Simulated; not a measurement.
# Trilayer Al2ZnS4: surface electronic structure, part 3 of 3

Aim: the bands that angle-resolved photoemission would see on trilayer Al2ZnS4, and the vacuum level.

DFT, PBEsol, plane-wave PAW, default files, scalar-relativistic.

So far, gap on the k-mesh (eV): step 3 (relaxation) 1.47.

## 4. Layer-resolved bands, DOS and potential (continued)

Shapes are the site's partial DOS without matrix elements, which overweights lines from ligand s bands. Intensity against emission energy less the core level's binding energy, zero at the valence-band maximum; read off at these points; 7 of 11 lines; values in % of the unpolarised maximum:

| emission energy less the core level's binding energy (eV) | S K-beta | S K-beta, E along x | S K-beta, E along y | S K-beta, E along z | S L2,3 | Al K-beta | Al K-beta, E along x |
| --- | --- | --- | --- | --- | --- | --- | --- |
| -16.00 | 0.599 | 0.573 | 0.573 | 0.651 | 6.15 | 5.40 | 5.49 |
| -15.50 | 0.684 | 0.645 | 0.645 | 0.761 | 9.02 | 7.71 | 7.98 |
| -15.00 | 0.805 | 0.742 | 0.742 | 0.931 | 14.7 | 11.9 | 12.6 |
| -14.50 | 0.990 | 0.884 | 0.884 | 1.20 | 26.9 | 20.0 | 21.7 |
| -14.00 | 1.24 | 1.08 | 1.08 | 1.57 | 50.3 | 34.0 | 37.8 |
| -13.50 | 1.50 | 1.29 | 1.29 | 1.91 | 80.8 | 50.9 | 56.3 |
| -13.00 | 1.68 | 1.48 | 1.48 | 2.07 | 99.5 | 58.8 | 59.2 |
| -12.50 | 1.80 | 1.65 | 1.65 | 2.08 | 97.6 | 52.7 | 40.6 |
| -12.00 | 1.88 | 1.77 | 1.77 | 2.09 | 98.2 | 44.0 | 22.9 |
| -11.50 | 1.88 | 1.80 | 1.80 | 2.04 | 67.4 | 31.0 | 13.5 |
| -11.00 | 1.92 | 1.88 | 1.88 | 1.99 | 31.2 | 18.1 | 8.86 |
| -10.50 | 2.11 | 2.10 | 2.10 | 2.12 | 15.9 | 11.2 | 6.50 |
| -10.00 | 2.46 | 2.47 | 2.47 | 2.43 | 9.65 | 7.92 | 5.27 |
| -9.50 | 3.00 | 3.04 | 3.04 | 2.92 | 6.56 | 6.37 | 4.70 |
| -9.00 | 3.84 | 3.91 | 3.91 | 3.68 | 4.81 | 5.76 | 4.60 |
| -8.50 | 5.20 | 5.35 | 5.35 | 4.92 | 3.76 | 5.89 | 5.01 |
| -8.00 | 7.72 | 7.99 | 7.99 | 7.17 | 3.13 | 7.00 | 6.25 |
| -7.50 | 13.1 | 13.7 | 13.7 | 12.0 | 2.91 | 10.3 | 9.49 |
| -7.00 | 24.8 | 25.9 | 25.9 | 22.6 | 3.68 | 18.5 | 17.2 |
| -6.50 | 38.7 | 40.3 | 40.3 | 35.6 | 5.84 | 28.8 | 25.6 |
| -6.00 | 42.8 | 45.9 | 45.9 | 36.6 | 6.59 | 35.6 | 30.5 |
| -5.50 | 44.7 | 48.0 | 48.0 | 38.2 | 6.78 | 43.1 | 40.2 |
| -5.00 | 56.6 | 58.2 | 58.2 | 53.6 | 7.65 | 60.5 | 61.7 |
| -4.50 | 71.4 | 70.7 | 70.7 | 72.9 | 8.79 | 80.2 | 82.9 |
| -4.00 | 84.6 | 83.2 | 83.2 | 87.4 | 8.61 | 93.6 | 102 |
| -3.50 | 96.6 | 93.6 | 93.6 | 102 | 9.75 | 98.4 | 114 |
| -3.37 | 97.9 | 93.9 | 93.9 | 106 | 9.57 | 94.9 | 111 |
| -3.00 | 99.5 | 90.4 | 90.4 | 118 | 7.86 | 75.5 | 90.1 |
| -2.77 | 100.0 | 87.7 | 87.7 | 125 | 6.78 | 61.9 | 72.8 |
| -2.57 | 99.6 | 85.7 | 85.7 | 127 | 6.08 | 51.2 | 58.0 |
| -2.50 | 99.1 | 85.0 | 85.0 | 127 | 5.89 | 47.9 | 53.2 |
| -2.00 | 91.0 | 78.5 | 78.5 | 116 | 4.68 | 30.5 | 28.5 |
| -1.50 | 80.9 | 72.6 | 72.6 | 97.6 | 5.58 | 24.7 | 20.3 |
| -1.00 | 71.1 | 73.9 | 73.9 | 65.7 | 4.70 | 21.2 | 18.9 |
| -0.50 | 58.7 | 72.1 | 72.1 | 31.9 | 2.16 | 16.2 | 18.1 |
| 0.00 | 40.0 | 52.4 | 52.4 | 15.3 | 0.915 | 10.8 | 13.2 |
| 0.50 | 16.5 | 20.5 | 20.5 | 8.63 | 0.500 | 4.63 | 5.26 |
| 1.00 | 8.14 | 9.32 | 9.32 | 5.80 | 0.423 | 2.76 | 2.94 |

Sums over each group's atoms; left-over states aren't shared out by site. Site centres, by row:

| group | element | shell | occupied states | centre of occupied part (eV) | centre up to the window's top (eV) |
| --- | --- | --- | --- | --- | --- |
| layer 1 | S | 3s | 1.614 | -12.38 | -10.59 |
| layer 1 | S | 3p | 4.69 | -3.769 | -3.058 |
| layer 2 | Al | 3s | 0.806 | -7.885 | -2.499 |
| layer 2 | Al | 3p | 1.6 | -7.011 | -2.622 |
| layer 3 | S | 3s | 1.74 | -11.14 | -10.38 |
| layer 3 | S | 3p | 4.987 | -2.666 | -2.302 |
| middle | S | 3s | 3.475 | -11.14 | -10.38 |
| middle | S | 3p | 9.966 | -2.67 | -2.327 |
| middle | Zn | 4s | 0.7158 | -6.703 | -2.198 |
| middle | Zn | 3d | 9.972 | -5.757 | -5.75 |
| other layers | Zn | 4s | 1.431 | -6.702 | -2.178 |
| other layers | Zn | 3d | 19.94 | -5.755 | -5.748 |
| other layers | S | 3s | 13.28 | -11.9 | -10.52 |
| other layers | S | 3p | 38.38 | -3.383 | -2.832 |
| other layers | Al | 3s | 4.022 | -7.921 | -2.645 |
| other layers | Al | 3p | 8.082 | -7.069 | -2.712 |

Shapes are the site's partial DOS without matrix elements, which overweights lines from ligand s bands. Emission peaks, by row:

| line | energy (eV) | height (%) |
| --- | --- | --- |
| S K-beta | -2.742 | 100 |
| S K-beta, E along x | -3.392 | 93.94 |
| S K-beta, E along x | -1.042 | 73.9 |
| S K-beta, E along y | -3.392 | 93.94 |
| S K-beta, E along y | -1.042 | 73.9 |
| S K-beta, E along z | -6.242 | 37.65 |
| S K-beta, E along z | -2.542 | 127.4 |
| S L2,3 | -12.89 | 100 |
| S L2,3 | -12.14 | 99.39 |
| S L2,3 | -4.592 | 8.861 |
| S L2,3 | -3.492 | 9.769 |
| S L2,3 | -1.292 | 6.101 |
| Al K-beta | -12.99 | 58.91 |
| Al K-beta | -3.642 | 100 |
| Al K-beta, E along x | -13.19 | 61.29 |
| Al K-beta, E along x | -3.542 | 114.5 |
| Al K-beta, E along y | -13.19 | 61.29 |
| Al K-beta, E along y | -3.542 | 114.5 |
| Al K-beta, E along z | -12.04 | 86.59 |
| Al K-beta, E along z | -4.092 | 77.48 |
| Al K-beta, E along z | -1.442 | 33.78 |
| Al L2,3 | -13.54 | 31.28 |
| Al L2,3 | -6.492 | 100 |
| Al L2,3 | -1.392 | 7.904 |
| Zn L-alpha | -5.892 | 100 |

The broadened DOS, unweighted empty DOS by E, zero at the valence-band maximum; read off at these points:

| E (eV) | broadened DOS, unweighted empty DOS (states/eV/cell) |
| --- | --- |
| -0.97 | 0 |
| -0.87 | 0 |
| -0.67 | 0 |
| -0.57 | 0 |
| -0.47 | 0 |
| -0.37 | 0 |
| -0.17 | 0 |
| -0.07 | 0 |
| 0.03 | 0 |
| 0.13 | 0 |
| 0.33 | 0 |
| 0.43 | 0 |
| 0.53 | 2.7e-5 |
| 0.73 | 7.6e-4 |
| 0.83 | 0.00313 |
| 0.93 | 0.0110 |
| 1.03 | 0.0328 |
| 1.23 | 0.189 |
| 1.33 | 0.374 |
| 1.43 | 0.666 |
| 1.53 | 1.08 |
| 1.73 | 2.25 |
| 1.83 | 2.92 |
| 1.93 | 3.57 |
| 2.03 | 4.19 |
| 2.23 | 5.34 |
| 2.33 | 5.87 |
| 2.43 | 6.35 |
| 2.63 | 7.29 |
| 2.73 | 7.91 |
| 2.83 | 8.70 |
| 2.93 | 9.54 |
| 3.13 | 10.5 |
| 3.23 | 10.5 |
| 3.33 | 10.2 |
| 3.43 | 9.87 |
| 3.63 | 10.3 |
| 3.73 | 11.0 |

Recipe: projected DOS times atomic cross section and asymmetry factor (unpolarised light, 54.7° from the beam), occupied states only, Fermi edge at 300 K, a Lorentzian width of 0.2 eV growing by 0.08 eV per eV of binding energy, and a resolution of 0.15 eV. Each atom is damped by exp[−depth/(λ cos θ)], θ = 0° from the normal, λ from the universal curve. Curves are cut 10 eV under the photon energy, above any shell that the free atom's threshold puts out of reach, or at the lower edge of the window: 10.9 eV at 21.2 eV, 16.1 eV at 150 eV, 16.1 eV at 1253.6 eV, 16.1 eV at 1486.7 eV and 16.1 eV at 9251.7 eV. A star in tables and legends marks shells that hold the states left over by the projection (1.0 % of the filled ones), a stand-in for orbitals that the files don't project on. Matrix elements of the solid and inelastic losses aren't modelled, nor non-dipole terms, which matter above 3 keV.

How the area divides among the shells (%):

| shell | 21.2 eV | 150 eV | 1253.6 eV | 1486.7 eV | 9251.7 eV |
| --- | --- | --- | --- | --- | --- |
| S 3s | 0.0 | 9.9 | 26.4 | 30.0 | 70.7 |
| S 3p | 87.4 | 30.7 | 23.1 | 22.7 | 10.2 |
| Al 3s | 0.7 | 1.1 | 2.3 | 2.6 | 4.8 |
| Zn 4s | 0.0 | 0.1 | 0.9 | 1.1 | 5.6 |
| Zn 3d | 11.0 | 56.7 | 46.4 | 42.9 | 8.3 |

Regions along c: top from 38.1 to 44.2 Å, middle from 22.1 to 26.2 Å.

The largest force component on a free atom is 0.070 eV/Å. The relaxation held a dispersion term that this run leaves out, so the two needn't agree; the term doesn't enter the levels.

## 5. Summary of results

```json
{"ionisation potential": "5.22 eV", "electron affinity (Kohn–Sham)": "3.74 eV", "Zn 3d centre of the filled part above −10 eV, from the plotted curve, middle": "-5.71 eV"}
```

What this shows: The valence top of trilayer Al2ZnS4 lies 5.22 eV below the vacuum and the lowest empty level 3.74 eV. The scalar-relativistic gap is 0.21 eV wider than in the crystal as given, the usual direction, since the bands that disperse along the stacking narrow in few sheets; relaxation of the sheet may add to it. At 21.2 eV the valence spectrum has its highest listed peaks within 10.5 eV at 1.3 eV (S 3p), 2.7 eV (S 3p), 3.5 eV (S 3p), 4.6 eV (S 3p) and 5.9 eV (mixed, Zn 3d leading). At 1486.7 eV the valence spectrum has its highest listed peaks within 13 eV at 5.9 eV (Zn 3d), 12.1 eV (S 3s) and 12.9 eV (S 3s). The shell named is the one with most of the intensity, cross sections included, not always the one with most states there. In the main run, from 1486.7 eV towards hard X-rays the S 3s share grows by 41 points, as its cross section falls more slowly with photon energy than those of the shells it gains on. The structure comes from a computed Materials Project entry, not from a measurement. The in-plane lattice is the parent's, not this functional's own, and band edges are sensitive to such strain. Semilocal functionals put filled localised shells such as Zn 3d too near the top of the filled states. The affinity uses the Kohn–Sham gap, which is too small, so the true affinity is lower and the true ionisation potential usually higher.

Wall times in the study that this comes from, which may hold more runs than are used here (Al2ZnS4, cutoff 420 eV), all on 4 threads of Arm Neoverse V1, shared host:

| run | level | atoms | k-mesh | wall time |
| --- | --- | --- | --- | --- |
| SCF | PBEsol | 7 | 8×8×8 | 3.9 s |
| relaxation of atoms | PBEsol+D3(BJ) | 21 | 6×6×1 | 36 s |
| SCF, states at listed k-points and DOS | PBEsol | 21 | 12×12×1 | 59 s |

[Logs are printed without paths, hosts, clocks, repeated set-up lines and the standing remarks that a program may print on its own settings, such as how far it seeks lower states.]

[Hosts, paths, dates, database ids (printed as entryN), source tags and the programs' standing remarks are cut or masked in the printed files.]

[Maps of the electrostatic potential energy from the program leave out the sawtooth potential of an applied field or a dipole correction, so their vacuum need not be flat; work functions include it.]
